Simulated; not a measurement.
**GaAs (F-43m): the host for defect calculations**

Aim: the runs on the perfect crystal GaAs (F-43m) that a defect calculation needs first.

Program: an electronic-structure code. Level of theory: plane-wave PAW DFT, PBEsol; relaxation of the host's cell and atoms; PAW set soft_1, in the first sound run; inputs show where later runs differ. Results are calculated unless marked as measured.

### Step 1. The structure

It takes space group F-43m (No. 216, cubic). Conventional cell: a = 5.660 Å, b = 5.660 Å, c = 5.660 Å, α = 90.00°, β = 90.00°, γ = 90.00°. Ga has 4 As at 2.45 Å nearest. Nearest to As lie 4 Ga at 2.45 Å. Farther neighbours are not listed.

### Step 2. Host cell relaxation

Cell and atoms are relaxed together, until forces and stress fall under their thresholds.

The input, cell/input.yaml:

```yaml
crystal:
  lattice:
    - [0.0, 2.83, 2.83]
    - [2.83, 0.0, 2.83]
    - [2.83, 2.83, 0.0]
  atoms:
    - { symbol: Ga, position: [0.0, 0.0, 0.0] }
    - { symbol: As, position: [0.25, 0.25, 0.25] }
basis:
  ecutwfc: 420
  xc_grid: 2
hamiltonian:
  xc: pbesol
  pseudopotentials: { kind: paw, paw: { folder: soft_1 }, xc_functional: pbe }
kpoints:
  mp_grid: { grid: [9, 9, 9] }
scf:
  occupations: { method: fixed }
  max_iter: 100
relax:
  f_tol: 0.005
  max_steps: 60
  cell: {}
output:
  forces: true
  stress: true
checkpoint:
  write: "../cell.run"
  compress: false
  write_wavefunctions: false
  write_every: 100000
```

Run with:

```sh
$ dft run input.yaml --threads 32 --pin off --max-ram 84787MiB --backend cuda --events-out ev --progress --plain --runs-dir out --max-vram 78GiB
```

Numbers of over 12 decimals in the logs are rounded to 6 here.

The program printed:

```text
[... repeated set-up lines and file paths are left out, and long positions are rounded to six places ...]
Engine: dft, aarch64-unknown-linux-gnu
Pseudopotentials: kind: paw
Pseudopotential: Ga, paw, valence charge 13, recommended cutoff 420 eV (normal), soft_1/Ga.paw
Pseudopotential: As, paw, valence charge 15, recommended cutoff 420 eV (normal), soft_1/As.paw
Functional definition: PBEsol
  exchange = pbesol_x
  correlation = pbesol_c
device memory: the entry about to start is reckoned to put 1.0 GiB on a device that reports 164.2 GiB free (of which the cap on the GPU budget leaves the run 78.0 GiB)
GPU FFT provider: cuFFT
GPU libraries: cuBLAS 13.8.1, cuFFT 12.4.0, cuSOLVER 12.3.2
GPU matrix products: emulated (plane waves: as basis.precision tells), large ones in fixed point in workspaces of 1.00 GiB
Crystal: 2 atoms, lattice volume = 45.330 Å³
Basis set: ecut = 420 eV, 893 PW (Γ), exchange–correlation on 54×54×54 points (8 copies of the dense FFT grid, shifted against one another)
Bands: 18, of which v1, the nominal top of the filled ones, is band 14 counted from 1 (13 counted from 0)
Symmetry: 24 space group operations
Space group: F-43m (ITA 216), of the structure as read, at distance tolerance 3.6e-5 Å
k-points: 35 of 729 (time reversal used)
Non-local potential: Ga, projectors of the file, l = 0: 2, l = 1: 2, l = 2: 3, l = 3: 1
Non-local potential: As, projectors of the file, l = 0: 2, l = 1: 2, l = 2: 3, l = 3: 1
PAW form: soft (Blöchl's): semilocal exchange-correlation on the pseudo side does not see the compensation charge
PAW frozen core: Ga, regenerated for the run's functional, and the local potential with it (the file was generated under x = pbe(κ = 0.804, μ = 0.219515), c = pbe(β = 0.066725))
PAW frozen core: As, regenerated for the run's functional, and the local potential with it (the file was generated under x = pbe(κ = 0.804, μ = 0.219515), c = pbe(β = 0.066725))
PAW one-centre angular grid: Ga, 590 points (default); XC on 64 Gauss nodes
PAW one-centre angular grid: As, 590 points (default); XC on 64 Gauss nodes
Initial density: superposition of atomic densities (chi_scale 0.1, normalization cell, long waves kept (reshape's long-wave potential 0.00 eV rms))
Initial wavefunctions: pseudopotential atomic-orbital guess
GPU buffer pool allocated for 19683 grid points (all kernels)
GPU transforms: local potential and band sums: pruned to the plane-wave sphere, on 25×27×27
Functional: x = pbesol(κ = 0.804, μ = 0.123457), c = pbesol(β = 0.046)
SCF iter   1: F=—  HF=-8556.980884 eV  |Δ(HF+E_count)|=         —  Δρ=4.27e-2  dr2=4.64e-1  Hψ=2769
preconditioner: auto → none  [insulator: Δε(μ)=0.472 eV  Ē_g=15.649 eV  n_scr=14 (ndim 8)  ℏωp=23.4 eV  f_vac=0.001  ε∞_Penn≈3.2]
SCF iter   2: F=—  HF=-8556.886973 eV  |Δ(HF+E_count)|=   9.39e-2  Δρ=1.83e-2  dr2=8.24e-2  Hψ=991
SCF iter   3: F=—  HF=-8556.873060 eV  |Δ(HF+E_count)|=   1.39e-2  Δρ=4.72e-3  dr2=6.18e-3  Hψ=1030
SCF iter   4: F=—  HF=-8556.868316 eV  |Δ(HF+E_count)|=   4.74e-3  Δρ=8.27e-4  dr2=1.07e-4  Hψ=1043
SCF iter   5: F=—  HF=-8556.868306 eV  |Δ(HF+E_count)|=   9.99e-6  Δρ=1.67e-4  dr2=1.00e-5  Hψ=1196
SCF iter   6: F=—  HF=-8556.868386 eV  |Δ(HF+E_count)|=   8.05e-5  Δρ=4.49e-5  dr2=9.24e-7  Hψ=1120
SCF iter   7: F=-8556.868386 eV  HF=-8556.868386 eV  |Δ(HF+E_count)|=   2.03e-7  Δρ=9.57e-6  dr2=2.45e-8  Hψ=2536
SCF 1 converged in 7 iterations: F = -8556.868386 eV  dr2 = 2.45e-8
  greatest PAW one-centre occupation: 0.999 electrons in one spin orbital (limit 2), on the As atom at site 1 (counted from 0), in its partial waves of l = 2
relax step   1: F+E_penalty+E_count = -8556.86838622 eV  Δ(F+E_penalty+E_count) = +0.000e0 eV  max|allowed force component| = 3.054e-18 eV/Å  Δτ_max = 0.0000 Å  P = -0.028 GPa  Ω = 45.330 Å³  (7 SCF iters, dr2 threshold 1.00e-7 eV, accepted)
Initial density: handed on by an earlier stage of this run
Initial wavefunctions: pseudopotential atomic-orbital guess (no wavefunctions were taken with the density)
iter 1 solved again at ethr=1.04e-7 eV; its pass at ethr=3.10e-3 eV (dr2=2.91e-5 eV) is discarded
SCF iter   1: F=—  HF=-8556.868304 eV  |Δ(HF+E_count)|=         —  Δρ=9.57e-6  dr2=2.43e-8  Hψ=4223
SCF iter   2: F=—  HF=-8556.868386 eV  |Δ(HF+E_count)|=   8.22e-5  Δρ=5.53e-6  dr2=7.58e-9  Hψ=1123
SCF iter   3: F=—  HF=-8556.868386 eV  |Δ(HF+E_count)|=   8.32e-9  Δρ=2.00e-6  dr2=1.47e-9  Hψ=945
SCF iter   4: F=—  HF=-8556.868386 eV  |Δ(HF+E_count)|=  7.46e-10  Δρ=4.39e-7  dr2=5.70e-11  Hψ=945
SCF iter   5: F=-8556.868386 eV  HF=-8556.868386 eV  |Δ(HF+E_count)|=  4.18e-11  Δρ=7.81e-8  dr2=2.34e-12  Hψ=3522
SCF 2 converged in 5 iterations: F = -8556.868386 eV  dr2 = 2.34e-12
relax step   2: F+E_penalty+E_count = -8556.86838624 eV  Δ(F+E_penalty+E_count) = -1.296e-8 eV  max|allowed force component| = 1.608e-18 eV/Å  Δτ_max = 0.0000 Å  P = -0.028 GPa  Ω = 45.330 Å³  stress off target by 2.79e-2 GPa  SCF on the basis re-selected at this cell (its energy is not comparable with the rows above)  (5 SCF iters)
basis re-selected at this cell: Δ(F+E_penalty+E_count) = -1.296e-8 eV, ΔP = -0.000 GPa vs the last step (what re-selecting the basis moved, of the pressure what is left beyond the Pulay correction that the steps carried, after the strain that the cell walked [...]
SCF converged after 5 iterations
Free energy (F): -8556.868386 eV
Harris-Foulkes:  -8556.868386 eV  (|F-HF|=3.64e-12)
Internal energy: -8556.868386 eV  (E = F + TS)
E sigma→0 (E₀):  -8556.868386 eV
Fermi energy:    7.747439 eV
--- Per-component energies (eV) ---
  E_band       = -324.586839
  E_kinetic    = 209.813191
  E_local      = -3665.109942  (includes V_loc(G=0)·N_el)
  E_nonlocal   = -484.107492
  E_hartree    = 2132.439751
  E_xc         = -132.888089
  E_vxc        = -129.887078  (∫ρ·V_xc dr)
  E_paw        = -3923.121062  (= ΣΔE_a)
  E_vpaw       = -520.174779  (= ΣTr[D̂ρ^β])
  E_aug_tail   = -0.000251  (compensation charges beyond the density's cutoff)
  E_ewald      = -2695.723902
  E_core_change = 1.829409  (= ΣΔE_core)
  E_smearing   = -0.000000  (= −TS)
  E_closure    = -0.000000  (closes the sum)
  Σ components = -8556.868386   (vs F -8556.868386, Δ=0.00e0)
--- Forces (eV/Å), atoms counted from 1 ---
  atom   1  Ga    -0.00000000     0.00000000     0.00000000
  atom   2  As    -0.00000000    -0.00000000     0.00000000
  max |Σ_I F_I| component: 2.26e-17 eV/Å
--- Stress (GPa, compression-positive) ---
       -0.027879       0.000000      -0.000000
        0.000000      -0.027879       0.000000
       -0.000000       0.000000      -0.027879
  P = ⅓ Tr σ = -0.0279 GPa (-0.279 kbar)
--- Band table (eV; the first three rows and the last of 35) ---
  k-point 0: bands = ["-27.4262", "-27.4262", "-27.4262", "-27.4168", "-27.4168", "-7.0292", "-7.0292", "-7.0292", "-6.9509", "-6.9509", [... rest cut ...]
  k-point 1: bands = ["-27.4262", "-27.4261", "-27.4261", "-27.4168", "-27.4168", "-7.0402", "-7.0263", "-7.0263", "-6.9511", "-6.9511", [... rest cut ...]
--- Relaxed structure (1 steps of the walk, 1 accepted, 1 SCFs on fresh bases) ---
  F+E_penalty+E_count = -8556.86838624 eV   max|allowed force component| = 1.608e-18 eV/Å   (the final SCF, on the basis selected at the relaxed cell)
  cell:  # Å, volume = 45.3304 Å³
    - [0.0, 2.83, 2.83]
    - [2.83, 0.0, 2.83]
    - [2.83, 2.83, 0.0]
  atoms:
    - { symbol: Ga, position: [0.0, 0.0, 0.0] }
    - { symbol: As, position: [0.250000, 0.250000, 0.250000] }
```

The job ended after 2.1 s (1 × NVIDIA GB200 with 32 threads of Arm Neoverse V2, shared host; peak memory 0.95 GiB; 4.2 s of CPU time).

Little changed from the start: no atom moved by 0.005 Å and no cell edge by 0.1 %.

This step gave:

```yaml
pressure: -0.02788 GPa
```

### Step 3. Dielectric tensors of the host

The response to a uniform electric field gives the electronic dielectric tensor.

This step: plane-wave PAW DFPT, PBEsol; dielectric tensors, Born charges and zone-centre modes of the host; PAW set soft_1.

The input, eps/input.yaml:

```yaml
crystal:
  lattice:
    - [0.0, 2.83, 2.83]
    - [2.83, 0.0, 2.83]
    - [2.83, 2.83, 0.0]
  atoms:
    - { symbol: Ga, position: [0.0, 0.0, 0.0] }
    - { symbol: As, position: [0.25, 0.25, 0.25] }
basis:
  ecutwfc: 420
hamiltonian:
  xc: pbesol
  pseudopotentials: { kind: paw, paw: { folder: soft_1 }, xc_functional: pbe }
kpoints:
  mp_grid: { grid: [7, 7, 7] }
scf:
  occupations: { method: fixed }
  max_iter: 100
phonons:
  method: dfpt
  dielectric: true
  rigid_motions: translations
```

The program printed:

```text
[...]
Crystal: 2 atoms, lattice volume = 45.330 Å³
Basis set: ecut = 420 eV, 893 PW (Γ), exchange–correlation on 54×54×54 points (8 copies of the dense FFT grid, shifted against one another)
Bands: 18, of which v1, the nominal top of the filled ones, is band 14 counted from 1 (13 counted from 0)
Symmetry: 24 space group operations
k-points: 64 of 343 (irreducible under 4 space group operations, time reversal used)
[...]
SCF iter   1: F=—  HF=-8556.972668 eV  |Δ(HF+E_count)|=         —  Δρ=4.29e-2  dr2=4.68e-1  Hψ=5069
[...]
SCF iter   2: F=—  HF=-8556.878088 eV  |Δ(HF+E_count)|=   9.46e-2  Δρ=1.84e-2  dr2=8.33e-2  Hψ=1812
[...]
SCF iter   9: F=-8556.859407 eV  HF=-8556.859407 eV  |Δ(HF+E_count)|=  1.67e-10  Δρ=3.69e-7  dr2=4.40e-11  Hψ=7189
SCF 1 converged in 9 iterations: F = -8556.859407 eV  dr2 = 4.40e-11
[...]
the response reads at least the filled bands of the reference SCF and the lowest empty band at each k-point, and that SCF's band table does not vouch for those bands. The notice of the band table in this run's record says why
[...]
NSCF: frozen V_eff on 1 k-points
[...]
DFPT response loops at Γ: preconditioner auto → none (the input reference at scf.mixing.eps_inf says where Resta's filter doesn't serve); β = 0.50; Broyden in place of MSR1
── the response to a field inside a basis, on 10×10×10 k-points: an SCF that follows is theirs, and a resumed run solves both again ──
[...]
Bands: 15, of which v1, the nominal top of the filled ones, is band 14 counted from 1 (13 counted from 0)
k-points: 110
[...]
Eigensolver: Dense (110 Hₖ)
SCF iter   1: F=—  HF=-8556.869599 eV  |Δ(HF+E_count)|=         —  Δρ=3.26e-4  dr2=6.69e-5
[...]
SCF iter   4: F=-8556.869580 eV  HF=-8556.869580 eV  |Δ(HF+E_count)|=   2.17e-8  Δρ=1.37e-5  dr2=6.21e-8
SCF 1 converged in 4 iterations: F = -8556.869580 eV  dr2 = 6.21e-8
[...]
WARN: field response: ε∞ stands inside a basis, on 10×10×10 points; [...]
SCF converged after 9 iterations
Free energy (F): -8556.859407 eV
[...]
Internal energy: -8556.859407 eV  (E = F + TS)
E sigma→0 (E₀):  -8556.859407 eV
Fermi energy:    7.751183 eV
[...]
--- Band table (eV; the first three rows and the last of 64) ---
[...]
--- Phonons (Γ-DFPT): 2 representative perturbations + reference, on 64 of 343 k-points (Σ response iterations 10) ---
  k mesh reduced under 4 symmetry operations, with k and −k counted as one. Each operation leaves every solved perturbation unchanged. A smaller set is not considered because the run solves the response to a homogeneous field
  ASR residual: 1.472e-4 → 0.000e0 eV/Å²; symmetrization residual: 2.661e-6 eV/Å²
  ASR residual per site (eV/Å²): 1.47e-4 7.19e-5
  Γ frequencies (cm⁻¹): 0.00 0.00 0.00 262.78 262.78 262.78
  ε∞ (high-frequency dielectric tensor):
       14.256895    -0.000000     0.000000
       -0.000000    14.256895     0.000000
        0.000000     0.000000    14.256895
  ε⁰ (static dielectric tensor: ions relaxed, cell fixed):
       16.208466    -0.000000     0.000000
       -0.000000    16.208466     0.000000
        0.000000     0.000000    16.208466
  ε⁰ − ε∞ (ionic part):
        1.951571    -0.000000    -0.000000
       -0.000000     1.951571     0.000000
       -0.000000     0.000000     1.951571
  softest optical mode at Γ: 262.78 cm⁻¹; the repairs (sum rule, projections) moved no ω² at Γ by more than (0.80 cm⁻¹)²
  Born effective charges Z* (e; rows j = field, columns β = displacement):
    site 0:
         2.11745   -0.00000   -0.00000
         0.00000    2.11745    0.00000
        -0.00000    0.00000    2.11745
    site 1:
        -2.11745    0.00000    0.00000
        -0.00000   -2.11745   -0.00000
         0.00000   -0.00000   -2.11745
  Z* charge neutrality: 9.154e-5 e pre-enforcement
  solved inside a basis spanned on kpoints, on 10×10×10 k-points transformed towards the longest dipole: ε∞ is read to err by 4.1e-2, Z* by 1.6e-2 e (field_mesh: kpoints solves on kpoints); Z* is corrected for what the basis lacks
  optical modes at Γ without the LO–TO term, one row a degenerate level:
      ω (cm⁻¹)  modes    IR ((D/Å)²/amu)
        262.78      3             8.5927
  optical modes at Γ + LO–TO along q̂ = [1.0000, 0.0000, 0.0000]:
      ω (cm⁻¹)  modes    IR ((D/Å)²/amu)
        262.78      2             5.7285
        280.19      1             2.8642
  optical modes at Γ + LO–TO along q̂ = [0.0000, 1.0000, 0.0000]:
      ω (cm⁻¹)  modes    IR ((D/Å)²/amu)
        262.78      2             5.7285
        280.19      1             2.8642
  optical modes at Γ + LO–TO along q̂ = [0.0000, 0.0000, 1.0000]:
      ω (cm⁻¹)  modes    IR ((D/Å)²/amu)
        262.78      2             5.7285
        280.19      1             2.8642
```

It took 12 s on 1 × NVIDIA GB200 with 32 threads; peak memory 1.5 GiB; 53 s of CPU time.

In the SCF lines HF is the Harris–Foulkes energy and dr2 the Hartree energy of the density residual, in eV; the loop may stop once dr2 is under the threshold and the program's other checks hold. Hψ counts applications of the Hamiltonian.

Electronic dielectric tensor:

```
14.26  0.00  0.00
 0.00 14.26  0.00
 0.00  0.00 14.26
```

Static dielectric tensor:

```
16.21  0.00  0.00
 0.00 16.21  0.00
 0.00  0.00 16.21
```

The electronic dielectric tensor is isotropic, 14.26. The static dielectric tensor is isotropic, 16.21.

### Step 4. Host on a dense mesh

This step: plane-wave PAW DFT, PBEsol; single point of the defect-free host, a test of the k-point sampling; PAW set soft_1.

The input, dense/input.yaml:

```yaml
crystal:
  lattice:
    - [0.0, 2.83, 2.83]
    - [2.83, 0.0, 2.83]
    - [2.83, 2.83, 0.0]
  atoms:
    - { symbol: Ga, position: [0.0, 0.0, 0.0] }
    - { symbol: As, position: [0.25, 0.25, 0.25] }
basis:
  ecutwfc: 420
  xc_grid: 2
hamiltonian:
  xc: pbesol
  pseudopotentials: { kind: paw, paw: { folder: soft_1 }, xc_functional: pbe }
kpoints:
  mp_grid: { grid: [9, 9, 9] }
scf:
  occupations: { method: fermi_dirac, width: 0.01 }
  max_iter: 100
  lower_state_search: "off"
checkpoint:
  write: "../dense.run"
  compress: false
  write_wavefunctions: false
  write_every: 100000
```

The program printed:

```text
[...]
GPU FFT provider: cuFFT
GPU libraries: cuBLAS 13.8.1, cuFFT 12.4.0, cuSOLVER 12.3.2
[...]
Crystal: 2 atoms, lattice volume = 45.330 Å³
Basis set: ecut = 420 eV, 893 PW (Γ), exchange–correlation on 54×54×54 points (8 copies of the dense FFT grid, shifted against one another)
Bands: 18, of which v1, the nominal top of the filled ones, is band 14 counted from 1 (13 counted from 0)
Symmetry: 24 space group operations
[...]
k-points: 35 of 729 (time reversal used)
[...]
GPU buffer pool allocated for 19683 grid points (all kernels)
[...]
SCF iter   1: F=—  HF=-8556.980884 eV  |Δ(HF+E_count)|=         —  Δρ=4.26e-2  dr2=4.61e-1  Hψ=2993
[...]
SCF iter   7: F=-8556.868386 eV  HF=-8556.868386 eV  |Δ(HF+E_count)|=   1.28e-7  Δρ=9.99e-6  dr2=2.34e-8  Hψ=1761
SCF 1 converged in 7 iterations: F = -8556.868386 eV  dr2 = 2.34e-8
[...]
SCF converged after 7 iterations
Free energy (F): -8556.868386 eV
[...]
Internal energy: -8556.868386 eV  (E = F + TS)
E sigma→0 (E₀):  -8556.868386 eV
Fermi energy:    7.962916 eV
[...]
```

The job ended after 1.9 s (1 × NVIDIA GB200 with 32 threads; peak memory 0.9 GiB).

(Continued in part 2 of 2.)

[Logs are printed without paths, hosts, clocks, repeated set-up lines and the standing remarks that a program may print on its own settings, such as how far it seeks lower states.]

[Hosts, paths, dates, database ids (printed as entryN), source tags and the programs' standing remarks are cut or masked in the printed files.]

[Runs of the host that timed out are not shown.]

[For some hosts the program warned that the k-mesh of the response run may be too coarse for force constants and the static dielectric constant; such warnings are not always shown.]
